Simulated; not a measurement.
# A failed many-body run on RbCl (Fm-3m)

What is wrong with this input for RbCl (Fm-3m)?

Calculated with an electronic-structure code; G0W0 on PBE, plane waves, PAW; PAW set soft_1.

## Step 1: The structure

It takes space group Fm-3m (No. 225, cubic). The conventional cell has a = 6.579 Å, b = 6.579 Å, c = 6.579 Å, α = 90.00°, β = 90.00°, γ = 90.00°. Rb has 6 Cl at 3.29 Å nearest. Nearest to Cl lie 6 Rb at 3.29 Å. Farther neighbours and most contacts between anions are not listed.

The cell and positions come from the Crystallography Open Database and are kept as given unless a step says otherwise.

## Step 2: First try

The input, input.yaml:

```yaml
crystal:
  lattice:
    - [0.0, 3.2895, 3.2895]
    - [3.2895, 0.0, 3.2895]
    - [3.2895, 3.2895, 0.0]
  atoms:
    - { symbol: Rb, position: [0.0, 0.0, 0.0] }
    - { symbol: Cl, position: [0.5, 0.5, 0.5] }
kpoints:
  mp_grid: { grid: [2, 2, 2] }
hamiltonian:
  xc: pbe
  pseudopotentials: { kind: paw, paw: { folder: soft_1 } }
scf:
  occupations: { method: fixed }
gw:
  n_empty_bands: 115
  ecut_chi: 80
  qp_bands: [v2, c2]
  qp_kpoints: band_edges
  screening: { model: contour_deformation }
```

Started as:

```sh
$ dft run input.yaml --threads 24 --pin off --max-ram 82944MiB --backend cuda --events-out ev --progress --plain --runs-dir out --devices 1 --max-vram 78GiB
```

Numbers of over 12 decimals in the logs are rounded to 6 here.

The log of the run:

```text
GPUs: using 1 of 1 available (devices: 1).
Engine: dft, aarch64-unknown-linux-gnu
Pseudopotentials: kind: paw
Pseudopotential: Rb, paw, valence charge 9, recommended cutoff 420 eV (normal), soft_1/Rb.paw
Pseudopotential: Cl, paw, valence charge 7, recommended cutoff 420 eV (normal), soft_1/Cl.paw
Functional definition: PBE
  parameter kappa = 0.804
  parameter beta = 0.066725
  exchange = pbe_x(kappa = kappa, mu = beta*pi^2/3)
  correlation = pbe_c(beta = beta)
device memory: the entry about to start is reckoned to put 0.9 GiB on a device that reports 177.5 GiB free (of which the cap on the GPU budget leaves the run 78.0 GiB)
GPU FFT provider: cuFFT
GPU libraries: cuBLAS 13.8.1, cuFFT 12.4.0, cuSOLVER 12.3.2
GPU matrix products: emulated (plane waves: as basis.precision tells), large ones in fixed point in workspaces of 1.00 GiB
Crystal: 2 atoms, lattice volume = 71.190 Å³
Basis set: ecut = 420 eV, 1411 PW (Γ)
Bands: 12, of which v1, the nominal top of the filled ones, is band 8 counted from 1 (7 counted from 0)
Symmetry: 48 space group operations
Space group: Fm-3m (ITA 225), of the structure as read, at distance tolerance 4.1e-5 Å
k-points: 3 of 8
Non-local potential: Rb, projectors of the file, l = 0: 3, l = 1: 2, l = 2: 2
Non-local potential: Cl, projectors of the file, l = 0: 2, l = 1: 2, l = 2: 1
PAW form: soft (Blöchl's): semilocal exchange-correlation on the pseudo side does not see the compensation charge
PAW one-centre angular grid: Rb, 110 points (default); XC on 64 Gauss nodes
PAW one-centre angular grid: Cl, 110 points (default); XC on 64 Gauss nodes
Initial density: superposition of atomic densities (chi_scale 0.1, normalization cell, long waves kept (reshape's long-wave potential 0.00 eV rms))
Initial wavefunctions: pseudopotential atomic-orbital guess
GPU buffer pool allocated for 32768 grid points (all kernels)
GPU transforms: local potential and band sums: pruned to the plane-wave sphere, on 30×32×32
Functional: x = pbe(κ = 0.804, μ = 0.219515), c = pbe(β = 0.066725)
SCF iter   1: F=—  HF=-4351.353806 eV  |F-HF|=—  |Δ(HF+E_count)|=         —  Δρ=3.60e-2  dr2=1.63e0  ethr=3.10e-3  ⟨swp⟩=5.3  Hψ=200  notcnv=0  defer=3
preconditioner: auto → none  [insulator: Δε(μ)=3.662 eV  Ē_g=13.637 eV  n_scr=14 (ndim 8)  ℏωp=16.5 eV  f_vac=0.000  ε∞_Penn≈2.5]
SCF iter   2: F=—  HF=-4350.732524 eV  |F-HF|=—  |Δ(HF+E_count)|=   6.21e-1  Δρ=9.40e-3  dr2=1.05e-1  ethr=3.10e-3  ⟨swp⟩=3.3  Hψ=106  notcnv=0  defer=2
SCF iter   3: F=—  HF=-4350.720824 eV  |F-HF|=—  |Δ(HF+E_count)|=   1.17e-2  Δρ=3.85e-3  dr2=1.25e-2  ethr=6.59e-4  ⟨swp⟩=2.0  Hψ=53  notcnv=0  defer=4
SCF iter   4: F=—  HF=-4350.729139 eV  |F-HF|=—  |Δ(HF+E_count)|=   8.31e-3  Δρ=1.19e-3  dr2=1.10e-3  ethr=7.78e-5  ⟨swp⟩=3.7  Hψ=68  notcnv=0  defer=4
SCF iter   5: F=—  HF=-4350.730363 eV  |F-HF|=—  |Δ(HF+E_count)|=   1.22e-3  Δρ=9.77e-5  dr2=1.06e-5  ethr=6.89e-6  ⟨swp⟩=3.7  Hψ=71  notcnv=0  defer=4
SCF iter   6: F=—  HF=-4350.730381 eV  |F-HF|=—  |Δ(HF+E_count)|=   1.88e-5  Δρ=3.13e-5  dr2=6.89e-7  ethr=6.61e-8  ⟨swp⟩=2.0  Hψ=68  notcnv=0  defer=3
SCF iter   7: F=-4350.730381 eV  HF=-4350.730381 eV  |F-HF|=4.23e-9  |Δ(HF+E_count)|=   1.98e-7  Δρ=4.23e-6  dr2=9.82e-9  ethr=6.25e-10  ⟨swp⟩=5.7  Hψ=194  notcnv=0
SCF 1 converged in 7 iterations: F = -4350.730381 eV  dr2 = 9.82e-9
[...]
device memory: the entry about to start is reckoned to put 1.2 GiB on a device that reports 177.7 GiB free (of which the cap on the GPU budget leaves the run 78.0 GiB)
NSCF: frozen V_eff on 3 k-points
[...]
device memory: the entry about to start is reckoned to put 2.8 GiB on a device that reports 177.7 GiB free (of which the cap on the GPU budget leaves the run 78.0 GiB)
NSCF: frozen V_eff on 3 k-points
G₀W₀ screening: q 1/3
[... further progress lines ...]
device memory: the entry about to start is reckoned to put 0.3 GiB on a device that reports 177.4 GiB free (of which the cap on the GPU budget leaves the run 78.0 GiB)
NSCF: frozen V_eff on 1 k-points
device memory: the entry about to start is reckoned to put 0.3 GiB on a device that reports 177.4 GiB free (of which the cap on the GPU budget leaves the run 78.0 GiB)
NSCF: frozen V_eff on 1 k-points
SCF converged after 7 iterations
Free energy (F): -4350.730381 eV
Harris-Foulkes:  -4350.730381 eV  (|F-HF|=4.23e-9)
Internal energy: -4350.730381 eV  (E = F + TS)
E sigma→0 (E₀):  -4350.730381 eV
Fermi energy:    1.068604 eV
--- Per-component energies (eV) ---
  E_band       = -105.256050
  E_kinetic    = 335.328080
  E_local      = -806.906177  (includes V_loc(G=0)·N_el)
  E_nonlocal   = 218.726527
  E_hartree    = 219.205994
  E_xc         = -232.972055
  E_vxc        = -247.545584  (∫ρ·V_xc dr)
  E_paw        = -3281.573461  (= ΣΔE_a)
  E_vpaw       = -43.273196  (= ΣTr[D̂ρ^β])
  E_aug_tail   = 0.000091  (compensation charges beyond the density's cutoff)
  E_ewald      = -802.539380
  E_smearing   = -0.000000  (= −TS)
  E_closure    = -0.000000  (closes the sum)
  Σ components = -4350.730381   (vs F -4350.730381, Δ=0.00e0)
--- Band table (eV) ---
  k-point 0: bands = [... 4 lower, -6.9546, 1.0686, 1.0686, 1.0686, 6.0460, 9.0162, 9.0162, 9.0162]
  k-point 1: bands = [... 4 lower, -6.9252, 0.2020, 0.7292, 0.7292, 8.7902, 9.0276, 11.1851, 11.1851]
  k-point 2: bands = [... 4 lower, -7.0553, 0.7459, 0.9663, 0.9663, 7.2415, 9.1019, 10.7683, 11.0700]
--- G₀W₀: contour deformation, 5 samples at zero and on the imaginary axis and 1 off it, 8 q-points, 115 empty bands' worth ---
  eigenvalues of the whole cell's RPA ε∞ on this k-mesh (on a slab, of 1 + 4πα/V) = 2.3640, 2.3640, 2.3640; static W/v taken at q = 0 is 0.423004
  bands read: the sum over 123 bands ends inside a degenerate multiplet in 1 slot, whose members it reads at an even weight; the widest, k=0: bands 123 to 125 (counted from 1) at 1/3 each
  gw.qp_kpoints: band_edges: 3 of 3 stored k-points solved, in 1 pass; an edge of the gap read off the rows below is read off those points alone
    ik  band        ε_KS         Σx   Σc(E_QP)       V_xc       Z   E_QP_lin       E_QP  E_QP is
     0     7      1.0686   -20.8544     2.8504   -16.2162  0.7951    -0.7657    -0.7192  root
     0     8      1.0686   -20.8544     2.8504   -16.2162  0.7951    -0.7657    -0.7192  root
     0     9      6.0460    -3.9137    -3.1369    -7.6931  0.8559     6.6926     6.6885  root
     0    10      9.0162    -3.8370    -3.2631    -8.2361  0.8518    10.1665    10.1522  root
     1     7      0.7292   -20.1771     2.8506   -15.4932  0.7945    -1.1548    -1.1041  root
     1     8      0.7292   -20.1771     2.8506   -15.4932  0.7945    -1.1548    -1.1041  root
     1     9      8.7902    -3.7234    -3.1239    -7.5265  0.8517     9.4744     9.4694  root
     1    10      9.0276    -5.4101    -3.2344    -9.6094  0.8379    10.0045     9.9925  root
     2     7      0.9663   -20.7498     2.8305   -16.1161  0.7960    -0.8844    -0.8369  root
     2     8      0.9663   -20.7498     2.8305   -16.1161  0.7960    -0.8844    -0.8369  root
     2     9      7.2415    -3.0610    -3.0337    -6.8770  0.8571     8.0300     8.0238  root
     2    10      9.1019    -4.4461    -3.4315    -8.9275  0.8495    10.1639    10.1517  root
```

Elapsed: 1.8 s, on 1 × NVIDIA GB200 (shared by 2 runs) with 24 threads of Arm Neoverse V2, shared host; peak memory 1.2 GiB; 2.5 s of CPU time.

Reading the cycles: dr2 is the Hartree energy of the density residual (eV), the measure of convergence; HF is the Harris–Foulkes estimate of the energy, which meets the free energy F at convergence.

**Diagnosis.**

The run ended normally, though the input holds a fault or crude settings.

The fault: G0W0 on a mesh far too coarse. So few points can't sample the density or the screening, and the band edges may lie elsewhere in the zone.

It printed a gap of 7.41 eV, which is an artefact of the settings.

## Step 3: A better input

Now the one-shot GW correction: screening in the RPA, then the self-energy of the levels asked for. This step takes PAW set soft_1 files.

input.yaml: that of step 2 with these lines changed.

```diff
@@ -9,3 +9,3 @@
 kpoints:
-  mp_grid: { grid: [2, 2, 2] }
+  mp_grid: { grid: [4, 4, 4] }
 hamiltonian:
@@ -16,4 +16,4 @@
 gw:
-  n_empty_bands: 115
-  ecut_chi: 80
+  n_empty_bands: 212
+  ecut_chi: 120
   qp_bands: [v2, c2]
```

The log of the run:

```text
GPUs: using 1 of 1 available (devices: 1).
[...]
GPU FFT provider: cuFFT
GPU libraries: cuBLAS 13.8.1, cuFFT 12.4.0, cuSOLVER 12.3.2
[...]
Crystal: 2 atoms, lattice volume = 71.190 Å³
Basis set: ecut = 420 eV, 1411 PW (Γ)
Bands: 12, of which v1, the nominal top of the filled ones, is band 8 counted from 1 (7 counted from 0)
Symmetry: 48 space group operations
[...]
k-points: 8 of 64
[...]
GPU buffer pool allocated for 32768 grid points (all kernels)
[...]
SCF iter   1: F=—  HF=-4351.441130 eV  |F-HF|=—  |Δ(HF+E_count)|=         —  Δρ=3.73e-2  dr2=1.78e0  ethr=3.10e-3  ⟨swp⟩=5.9  Hψ=553  notcnv=0  defer=12
[...]
SCF iter   7: F=-4350.772880 eV  HF=-4350.772880 eV  |F-HF|=7.57e-9  |Δ(HF+E_count)|=   1.98e-7  Δρ=4.88e-6  dr2=1.38e-8  ethr=6.25e-10  ⟨swp⟩=7.1  Hψ=547  notcnv=0
SCF 1 converged in 7 iterations: F = -4350.772880 eV  dr2 = 1.38e-8
[...]
0     7      1.0236   -20.6775     2.4815   -16.2253  0.7983    -0.9972    -0.9470  root
     0     8      1.0236   -20.6775     2.4815   -16.2253  0.7983    -0.9972    -0.9470  root
     0     9      6.0280    -4.1043    -2.9622    -7.7048  0.8706     6.6691     6.6663  root
     0    10      9.0091    -3.9073    -3.1713    -8.2405  0.8642    10.1823    10.1710  root
     1     7      0.8488   -20.3350     2.5032   -15.8380  0.7977    -1.1981    -1.1449  root
     1     8      0.8488   -20.3350     2.5032   -15.8380  0.7977    -1.1981    -1.1449  root
     1     9      7.2911    -4.9352    -3.0237    -8.6880  0.8624     8.0242     8.0202  root
     1    10      8.7873    -3.8298    -3.1041    -7.9049  0.8623     9.7665     9.7583  root
[...]
7     7      0.7869   -20.3676     2.4892   -15.8568  0.8000    -1.2891    -1.2347  root
     7     8      0.7869   -20.3676     2.4892   -15.8568  0.8000    -1.2891    -1.2347  root
     7     9      8.6919    -3.9392    -3.0803    -7.9284  0.8608     9.6081     9.6009  root
     7    10      8.6919    -3.9392    -3.0803    -7.9284  0.8608     9.6081     9.6009  root
[key lines of the parts left out:]
SCF converged after 7 iterations
Free energy (F): -4350.772880 eV
Fermi energy:    1.023641 eV
```

Elapsed: 3.1 s, on 1 × NVIDIA GB200 (shared by 2 runs) with 24 threads; peak memory 1.2 GiB; 6.2 s of CPU time.

Numbers from this step:

```
bands summed                                 : 220
RPA ε∞ on this mesh (eigenvalues)            : 2.187, 2.187, 2.187
plane waves in the screening matrix          : 181
q-points in the mesh                         : 64
G0W0 gap on the mesh                         : 7.613 eV
k of the valence top                         : 0, 0, 0
k of the conduction bottom                   : 0, 0, 0
starting gap on the mesh                     : 5.004 eV
Z at the valence top                         : 0.7983
Z at the conduction bottom                   : 0.8706
least direct G0W0 gap on the computed points : 7.613 eV
```

The gap on the mesh goes from 5.00 eV to 7.61 eV, a correction of +2.61 eV. Between the two edge states, bare exchange in place of the xc potential would open the gap by 8.05 eV, and correlation takes back 5.44 eV.

## Step 4: Summary of results

| Quantity | Value |
| --- | --- |
| first try | converged after 1.8 s |
| better run | G0W0 gap on the mesh 7.61 eV (4×4×4 mesh, 212 empty bands, screening to 120 eV, PAW set soft_1 files) |

**Reading.** The second run differs in: mesh, empty bands and screening cutoff (eV). Bands and cutoff are finite, so the gap is not at the basis limit. The miss can reach some tenths of an eV and take either sign; the mesh is an error of its own. The many-body steps are scalar-relativistic: spin-orbit coupling is not in them.

[Paths, hosts, dates, memory and timing lines, banners, echoed tables and standing remarks are left out of the program output.]

[Logs are printed without paths, hosts, clocks, repeated set-up lines and the standing remarks that a program may print on its own settings, such as how far it seeks lower states.]

[Runs of the session that timed out or met a known fault of the program may be left out.]

[Cells called generated may have been cut or substituted from an entry of the Crystallography Open Database or the Materials Project.]

[Hosts, paths, dates, database ids (printed as entryN), source tags and the programs' standing remarks are cut or masked in the printed files.]
